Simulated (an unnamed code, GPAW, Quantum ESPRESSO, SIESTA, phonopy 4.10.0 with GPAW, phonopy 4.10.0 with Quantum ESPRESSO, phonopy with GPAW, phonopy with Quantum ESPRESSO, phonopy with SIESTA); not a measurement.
# ZrS2 (P-3m1): frozen phonons in the unit cell

Is this structure of ZrS2 (P-3m1) stable at the zone centre, and do the programs agree?

Main program and level: Quantum ESPRESSO 7.5; DFT LDA, scalar-relativistic, plane waves, JTH PAW pseudopotentials (first level).

Report form: the programs' logs are mostly left out.

### 1. Set-up

It takes space group P-3m1 (No. 164, trigonal). Conventional cell: a = 3.691 Å, b = 3.691 Å, c = 6.041 Å, α = 90.00°, β = 90.00°, γ = 120.00°. Nearest to Zr lie 6 S at 2.57 Å. S has 3 Zr at 2.57 Å nearest. Farther neighbours and most contacts between anions are not listed.

### 2. A first look

A cheap run with smearing and empty bands tells whether the crystal has a gap, which sets the smearing width and the k meshes later on.

This step: DFT LDA, scalar-relativistic, plane waves, PAW; PAW set soft_1 (unnamed code).

Input file input.yaml:

```yaml
crystal:
  lattice:
    - [3.6913825498, 0.0, 0.0]
    - [-1.8456912749, 3.1968310632, 0.0]
    - [0.0, 0.0, 6.04107701]
  atoms:
    - { symbol: Zr, position: [0.0, 0.0, 0.0] }
    - { symbol: S, position: [0.66666667, 0.33333333, 0.76209003] }
    - { symbol: S, position: [0.33333333, 0.66666667, 0.23790997] }
kpoints:
  mp_grid: { grid: [6, 6, 4] }
hamiltonian:
  xc: lda
  pseudopotentials: { kind: paw, paw: { folder: soft_1 }, xc_functional: pbe }
scf:
  occupations: { method: gaussian, width: 0.1 }
output:
  forces: true
  stress: true
  eigenvalues: true
```

Command:

```sh
> dft run input.yaml --threads 4 --pin off --max-ram 9216MiB --backend cpu --events-out ev --progress --plain --runs-dir out
```

It took 2.2 s on 4 threads of Intel Xeon at 2.50GHz (Skylake/Cascade Lake), shared host; peak memory 0.34 GiB.

Worked out from the results:

| Property | Result |
| --- | --- |
| pressure | -4.475 GPa |
| gap on the k-mesh | 0.9498 eV |
| volume per atom | 23.76 Å³ |

A gap of 0.95 eV opens on this mesh, so the crystal is taken as an insulator; the start stands at -4.5 GPa.

### 3. Relaxing the cell, Quantum ESPRESSO LDA

A level has its own equilibrium cell, which is sought here; levels that aren't relaxed below take the first one's cell. Plane waves with JTH PAW potentials: the basis doesn't move with the atoms and converges with the cutoff.

This step: DFT LDA, scalar-relativistic, plane waves, JTH PAW pseudopotentials (Quantum ESPRESSO 7.5).

Input file relax.py:

```python
import os
import numpy as np
from ase.io import read, write
from ase.calculators.espresso import Espresso, EspressoProfile
from ase.constraints import FixSymmetry
from ase.optimize import BFGS
from ase.filters import FrechetCellFilter

def calculator(label):
    return Espresso(profile=EspressoProfile(command='mpirun -n 4 pw.x -nk 4', pseudo_dir=os.path.abspath('pseudo')), directory=label,
                    pseudopotentials={'Zr': 'Zr.upf', 'S': 'S.upf'}, kpts=(9, 9, 4),
                    input_data=dict(ecutwfc=54.0, ecutrho=270.0, occupations='smearing', smearing='gaussian', degauss=0.002, conv_thr=1e-10,
                                    mixing_beta=0.7, electron_maxstep=200, tprnfor=True, tstress=True))

atoms = read('POSCAR')
atoms.set_constraint(FixSymmetry(atoms, symprec=1e-3))
atoms.calc = calculator('relax')
opt = BFGS(FrechetCellFilter(atoms), trajectory='relax.traj')
if not opt.run(fmax=0.002, steps=80):
    raise RuntimeError('relaxation not converged')
print('cell', atoms.cell.cellpar().round(4), 'volume per atom', round(atoms.get_volume() / len(atoms), 4))
```

Input file POSCAR:

```
Zr S 
 1.0000000000000000
     3.6913825498000001    0.0000000000000000    0.0000000000000000
    -1.8456912749000001    3.1968310631999999    0.0000000000000000
     0.0000000000000000    0.0000000000000000    6.0410770100000004
 Zr  S  
   1   2
Direct
  0.0000000000000000  0.0000000000000000  0.0000000000000000
  0.6666666700000000  0.3333333300000000  0.7620900300000001
  0.3333333299999999  0.6666666699999999  0.2379099700000000
```

Command:

```sh
> python relax.py
```

Relaxation path:

```tsv
step	energy less that of the first step (eV)	largest force (eV/Å)	volume (Å³)
1	0.0000	0.3027	71.29
2	-0.0201	0.1526	70.60
3	-0.0463	0.2902	68.51
4	-0.0488	0.2711	68.37
5	-0.0642	0.0200	66.51
6	-0.0647	0.0299	66.52
7	-0.0731	0.1152	65.96
8	-0.0807	0.1415	64.53
9	-0.0837	0.0825	63.53
10	-0.0850	0.0100	63.26
11	-0.0850	0.0004	63.27
```

```tsv
conventional cell, symmetrised	before	after	change
a (Å)	3.691	3.595	-2.6 %
b (Å)	3.691	3.595	-2.6 %
c (Å)	6.041	5.652	-6.4 %
volume (Å³/atom)	23.76	21.09	-11.2 %
```

The atoms that moved most (Å, as changes of fractional coordinates times the final cell):

```tsv
atom	dx	dy	dz	length
S3	0.000	0.000	0.106	0.106
S2	0.000	0.000	-0.106	0.106
```

Final coordinates:

```cif
data_structure
_symmetry_space_group_name_H-M 'P 1'
_symmetry_Int_Tables_number 1
_cell_length_a 3.5953
_cell_length_b 3.5953
_cell_length_c 5.6518
_cell_angle_alpha 90.000
_cell_angle_beta 90.000
_cell_angle_gamma 120.000
_cell_volume 63.27
loop_
_atom_site_label
_atom_site_type_symbol
_atom_site_fract_x
_atom_site_fract_y
_atom_site_fract_z
_atom_site_occupancy
Zr1 Zr 0.00000 0.00000 0.00000 1
S2 S 0.66667 0.33333 0.74325 1
S3 S 0.33333 0.66667 0.25675 1
```

Numbers from this step:

```yaml
volume_per_atom: 21.09 Å³
```

The cutoff is raised for this step, since the stress converges more slowly than the forces and a low one would shrink the cell.

### 4. Forces on displaced atoms, Quantum ESPRESSO LDA (own cell)

At the zone centre all cells move alike, so single atoms of the unit cell are moved, by 0.02 Å along the few directions that symmetry leaves unlike.

Input file forces.py:

```python
import os
import numpy as np
from ase.io import read, write
from ase.calculators.espresso import Espresso, EspressoProfile
from glob import glob

def calculator(label):
    return Espresso(profile=EspressoProfile(command='mpirun -n 4 pw.x -nk 4', pseudo_dir=os.path.abspath('pseudo')), directory=label,
                    pseudopotentials={'Zr': 'Zr.upf', 'S': 'S.upf'}, kpts=(9, 9, 4),
                    input_data=dict(ecutwfc=40.0, ecutrho=200.0, occupations='smearing', smearing='gaussian', degauss=0.002, conv_thr=1e-10,
                                    mixing_beta=0.7, electron_maxstep=200, tprnfor=True, tstress=False))

forces = []
for name in sorted(glob('POSCAR-*')):
    atoms = read(name, format='vasp')
    atoms.calc = calculator(name.replace('POSCAR', 'disp'))
    forces.append(atoms.get_forces())
    print(name, 'energy', round(atoms.get_potential_energy(), 6), 'eV  largest force', round(float(abs(forces[-1]).max()), 5), 'eV/A', flush=True)
np.save('forces.npy', np.array(forces))
```

Input file POSCAR:

```
Zr S 
 1.0000000000000000
     3.5953342275424944    0.0000000000000000    0.0000000000000000
    -1.7976671137712472    3.1136507761475012    0.0000000000000000
     0.0000000000000000    0.0000000000000000    5.6517698999999988
 Zr  S  
   1   2
Direct
  0.0000000000000000  0.0000000000000000  0.0000000000000000
  0.6666666666666666  0.3333333333333333  0.7432491000000000
  0.3333333333333333  0.6666666666666666  0.2567509000000000
```

Input file displace.py:

```python
import phonopy
from phonopy.interface.calculator import read_crystal_structure, write_supercells_with_displacements

cell, info = read_crystal_structure('POSCAR', interface_mode='vasp')
ph = phonopy.Phonopy(cell, supercell_matrix=[1, 1, 1], primitive_matrix='P')
ph.generate_displacements(distance=0.02)
write_supercells_with_displacements('vasp', ph.supercell, ph.supercells_with_displacements)
ph.save('phonopy_disp.yaml')
print(len(ph.supercells_with_displacements), 'displaced supercells of', len(ph.supercell), 'atoms')
```

Command:

```sh
> python displace.py
> python forces.py
```

The largest force components lie between 0.16 and 0.25 eV/Å. The forces are taken at 40 Ry, well under the cutoff of the relaxation, so they carry a larger basis error.

### 5. From forces to phonons, Quantum ESPRESSO LDA (own cell)

Forces over shifts give the constants, symmetry fills in the rest, and the drift of the forces is removed so that the acoustic modes vanish at Γ.

Input file phonons.py:

```python
import numpy as np
import phonopy

ph = phonopy.load('phonopy_disp.yaml', produce_fc=False, is_nac=False)
f = np.load('forces.npy')
ph.forces = f - f.mean(axis=1, keepdims=True)
ph.produce_force_constants()
ph.symmetrize_force_constants()
ph.run_qpoints([[0, 0, 0]])
print('THz', np.round(ph.qpoints.frequencies[0], 3))
ph.set_irreps([0, 0, 0], degeneracy_tolerance=0.05)
ph.show_irreps()
```

Command:

```sh
> python phonons.py
```

Numbers from this step:

```
highest optical zone-centre mode (no LO-TO term) : 326.6 cm⁻¹
lowest optical zone-centre mode                  : 165.0 cm⁻¹
```

No LO-TO term; unit eigenvectors of the mass-weighted matrix. Modes at Γ, with each element's share of the kinetic energy:

```tsv
mode	frequency (cm⁻¹)	Zr %	S %
1	0.0	59	41
2	0.0	59	41
3	0.0	59	41
4	165.0	41	59
5	165.0	41	59
6	255.5	0	100
7	255.5	0	100
8	321.4	0	100
9	326.6	41	59
```

Displacements in mode 5 (165.0 cm⁻¹), the largest set to 1:
```
Zr1  0.00  0.70  0.00
S2   0.00 -1.00  0.00
S3   0.00 -1.00  0.00
```

Displacements in mode 9 (326.6 cm⁻¹), the largest set to 1:
```
Zr1  0.00  0.00  0.70
S2   0.00  0.00 -1.00
S3   0.00  0.00 -1.00
```

The lowest optical mode at Γ lies at 165 cm⁻¹.

### 6. Relaxing the cell, GPAW LDA

A level has its own equilibrium cell, which is sought here; levels that aren't relaxed below take the first one's cell. Plane waves don't move with the atoms and converge with the cutoff; the PAW setups add fixed atomic parts.

This step: DFT LDA, scalar-relativistic, plane waves, GPAW PAW setups (GPAW 26.7.0).

Input file relax.py:

```python
import os
import numpy as np
from ase.io import read, write
from gpaw import GPAW, PW, FermiDirac
from ase.constraints import FixSymmetry
from ase.optimize import BFGS
from ase.filters import FrechetCellFilter

def calculator(label):
    return GPAW(mode=PW(650), xc='LDA', kpts={'size': (9, 9, 6), 'gamma': True}, occupations=FermiDirac(0.01),
                convergence={'forces': 1e-4, 'density': 1e-7}, maxiter=200, txt=label + '.txt')

atoms = read('POSCAR')
atoms.set_constraint(FixSymmetry(atoms, symprec=1e-3))
atoms.calc = calculator('relax')
opt = BFGS(FrechetCellFilter(atoms), trajectory='relax.traj')
if not opt.run(fmax=0.002, steps=80):
    raise RuntimeError('relaxation not converged')
print('cell', atoms.cell.cellpar().round(4), 'volume per atom', round(atoms.get_volume() / len(atoms), 4))
```

POSCAR is that of step 4.

Command:

```sh
> mpirun -n 4 gpaw python relax.py
```

Step by step:

```tsv
step	energy less that of the first step (eV)	largest force (eV/Å)	volume (Å³)
1	0.0000	0.0445	63.27
2	-0.0001	0.0273	63.22
3	-0.0002	0.0095	63.10
4	-0.0002	0.0093	63.10
5	-0.0002	0.0017	63.02
6	-0.0002	0.0011	63.02
7	-0.0002	0.0026	63.00
8	-0.0002	0.0032	62.99
9	-0.0002	0.0016	62.97
```

```tsv
conventional cell, symmetrised	before	after	change
a (Å)	3.595	3.590	-0.1 %
b (Å)	3.595	3.590	-0.1 %
c (Å)	5.652	5.641	-0.2 %
volume (Å³/atom)	21.09	20.99	-0.5 %
```

The relaxed structure:

```
Zr S
1.0
     3.59019    0.00000    0.00000
    -1.79510    3.10920    0.00000
     0.00000    0.00000    5.64124
Zr S
1 2
Cartesian
  0.0000 0.0000 0.0000
  1.7951 1.0364 4.1916
  0.0000 2.0728 1.4496
```

Worked out from the results:

| Property | Result |
| --- | --- |
| volume per atom | 20.99 Å³ |

Its volume is 0.5 % below that of the first level. The cutoff is raised for this step, since the stress converges more slowly than the forces and a low one would shrink the cell.

### 7. Displaced cells, GPAW LDA (own cell)

Input file forces.py:

```python
import os
import numpy as np
from ase.io import read, write
from gpaw import GPAW, PW, FermiDirac
from glob import glob
from ase.parallel import parprint, world

def calculator(label):
    return GPAW(mode=PW(600), xc='LDA', kpts={'size': (9, 9, 6), 'gamma': True}, occupations=FermiDirac(0.01),
                convergence={'forces': 1e-4, 'density': 1e-7}, maxiter=200, txt=label + '.txt')

forces = []
for name in sorted(glob('POSCAR-*')):
    atoms = read(name, format='vasp')
    atoms.calc = calculator(name.replace('POSCAR', 'disp'))
    forces.append(atoms.get_forces())
    parprint(name, 'energy', round(atoms.get_potential_energy(), 6), 'eV  largest force', round(float(abs(forces[-1]).max()), 5), 'eV/A', flush=True)
if world.rank == 0:
    np.save('forces.npy', np.array(forces))
```

Input file POSCAR:

```
Zr S 
 1.0000000000000000
     3.5901934064090351    0.0000000000000000    0.0000000000000000
    -1.7950967032045178    3.1091986944496135    0.0000000000000000
     0.0000000000000000    0.0000000000000000    5.6412430000000002
 Zr  S  
   1   2
Direct
  0.0000000000000000  0.0000000000000000  0.0000000000000000
  0.6666666666666667  0.3333333333333333  0.7430290000000001
  0.3333333333333334  0.6666666666666666  0.2569710000000000
```

displace.py is that of step 4.

Command:

```sh
> python displace.py
> mpirun -n 4 gpaw python forces.py
```

Worked out from the results:

* net force left over, by displaced cell: 0, 1.00e-5, 0 eV/Å

The largest force components lie between 0.16 and 0.25 eV/Å.

### 8. Force constants by phonopy, GPAW LDA (own cell)

phonons.py is that of step 5.

Command:

```sh
> python phonons.py
```

Worked out from the results:

* highest optical zone-centre mode (no LO-TO term): 325.2 cm⁻¹
* lowest optical zone-centre mode: 160.7 cm⁻¹

No LO-TO term; unit eigenvectors of the mass-weighted matrix. Modes at Γ, with each element's share of the kinetic energy:

```tsv
mode	frequency (cm⁻¹)	Zr %	S %
1	0.0	59	41
2	0.0	59	41
3	0.0	59	41
4	160.7	41	59
5	160.7	41	59
6	255.8	0	100
7	255.8	0	100
8	321.5	0	100
9	325.2	41	59
```

The highest optical mode goes from 326.6 cm⁻¹ in the first level to 325.2 cm⁻¹, in a cell 0.5 % smaller.

### 9. Side by side: Quantum ESPRESSO LDA JTH PAW 40 (own cell) and GPAW LDA 600 (own cell)

Modes are matched by rank at each shared wavevector, so modes of unlike symmetry can be paired where their order differs.

Worked out from the results:

```yaml
root_mean_square_difference: 2.59 cm⁻¹
largest_difference: 4.37 cm⁻¹
```

Mode numbers are those of the first run; the acoustic modes at Γ are left out. Frequencies side by side, by row:

```tsv
q (reciprocal lattice)	mode	Quantum ESPRESSO LDA JTH PAW 40 (own cell) (cm⁻¹)	GPAW LDA 600 (own cell) (cm⁻¹)
0 0 0	4	165	160.7
0 0 0	5	165	160.7
0 0 0	6	255.5	255.8
0 0 0	7	255.5	255.8
0 0 0	8	321.4	321.5
0 0 0	9	326.6	325.2
```

The largest difference on the solved modes is 4.4 cm⁻¹, 1.3 % of the first level's highest frequency, between 165 and 161 cm⁻¹ as paired by rank.

### 10. Relaxing the cell, SIESTA LDA DZP

A level has its own equilibrium cell, which is sought here; levels that aren't relaxed below take the first one's cell. Strictly confined atomic orbitals (DZP) keep the basis small; forces then carry an error of the basis and a ripple from the real-space grid.

This step: DFT LDA, numerical atomic orbitals (DZP), PseudoDojo norm-conserving pseudopotentials converted to PSML (SIESTA 5.4.2).

Input file relax.py:

```python
import os
import numpy as np
from ase.io import read, write
from ase.units import Rydberg
from ase.calculators.siesta import Siesta
from ase.calculators.siesta.parameters import Species
from ase.constraints import FixSymmetry
from ase.optimize import BFGS
from ase.filters import FrechetCellFilter

def calculator(label):
    return Siesta(label='siesta', directory=label, command='mpirun -n 4 siesta < PREFIX.fdf > PREFIX.out', xc='PW92', basis_set='DZP',
                  energy_shift=0.005 * Rydberg, mesh_cutoff=800 * Rydberg, spin='non-polarized', pseudo_path=os.path.abspath('pseudo'), symlink_pseudos=True,
                  species=[Species(symbol=e, basis_set='DZP', pseudopotential=e + '.psml') for e in ['Zr', 'S']],
                  fdf_arguments={'kgrid.MonkhorstPack': ['9 0 0 0.0', '0 9 0 0.0', '0 0 6 0.0'], 'SCF.DM.Tolerance': 1e-6, 'MaxSCFIterations': 200, 'SCF.MustConverge': True,
                                 'ElectronicTemperature': '0.01 eV', 'SCF.Mixer.Weight': 0.2, 'SCF.Mixer.History': 8, 'Diag.ParallelOverK': True,
                                 'Grid.CellSampling': ['0.5 0.5 0.0', '0.5 0.0 0.5', '0.0 0.5 0.5']})

atoms = read('POSCAR')
atoms.set_constraint(FixSymmetry(atoms, symprec=1e-3))
atoms.calc = calculator('relax')
opt = BFGS(FrechetCellFilter(atoms), trajectory='relax.traj')
if not opt.run(fmax=0.002, steps=80):
    raise RuntimeError('relaxation not converged')
print('cell', atoms.cell.cellpar().round(4), 'volume per atom', round(atoms.get_volume() / len(atoms), 4))
```

Input file POSCAR:

```
Zr S 
 1.0000000000000000
     3.5953342275424944    0.0000000000000000    0.0000000000000000
    -1.7976671137712472    3.1136507761475012    0.0000000000000000
     0.0000000000000000    0.0000000000000000    5.6517698999999988
 Zr  S  
   1   2
Direct
  0.0000000000000000  0.0000000000000000  0.0000000000000000
  0.6666666666666666  0.3333333333333333  0.7432491000000000
  0.3333333333333333  0.6666666666666666  0.2567509000000000
```

Command:

```sh
> python relax.py
```

Relaxation path:

```tsv
step	energy less that of the first step (eV)	largest force (eV/Å)	volume (Å³)
1	0.0000	0.2922	63.27
2	-0.0024	0.2242	63.34
3	-0.0056	0.0421	63.44
4	-0.0061	0.0218	63.37
5	-0.0088	0.0452	62.66
6	-0.0095	0.0273	62.31
7	-0.0098	0.0047	62.12
8	-0.0100	0.0241	62.04
9	-0.0105	0.0472	61.90
10	-0.0109	0.0456	61.79
11	-0.0111	0.0209	61.79
12	-0.0112	0.0037	61.82
13	-0.0112	0.0002	61.83
```

```tsv
conventional cell, symmetrised	before	after	change
a (Å)	3.595	3.582	-0.4 %
b (Å)	3.595	3.582	-0.4 %
c (Å)	5.652	5.565	-1.5 %
volume (Å³/atom)	21.09	20.61	-2.3 %
```

The atoms that moved most (Å, as changes of fractional coordinates times the final cell):

```tsv
atom	dx	dy	dz	length
S3	0.000	0.000	0.048	0.048
S2	0.000	0.000	-0.048	0.048
```

The relaxed structure:

```xyz
3
Lattice="3.5819 0.0000 0.0000 -1.7909 3.1020 0.0000 0.0000 0.0000 5.5651" Properties=species:S:1:pos:R:3 pbc="T T T"
Zr    0.0000    0.0000    0.0000
S     1.7909    1.0340    4.0879
S     0.0000    2.0680    1.4772
```

Worked out from the results:

| Quantity | Value |
| --- | --- |
| volume per atom | 20.61 Å³ |

Its volume is 2.3 % below that of the first level.

(Part 1 of 2 ends here.)

[Host names and launcher messages were left out of these logs when they were recorded.]

[Logs are printed without paths, hosts, clocks, repeated set-up lines and the standing remarks that a program may print on its own settings, such as how far it seeks lower states.]

[Hosts, paths, dates, database ids (printed as entryN), source tags and the programs' standing remarks are cut or masked in the printed files.]
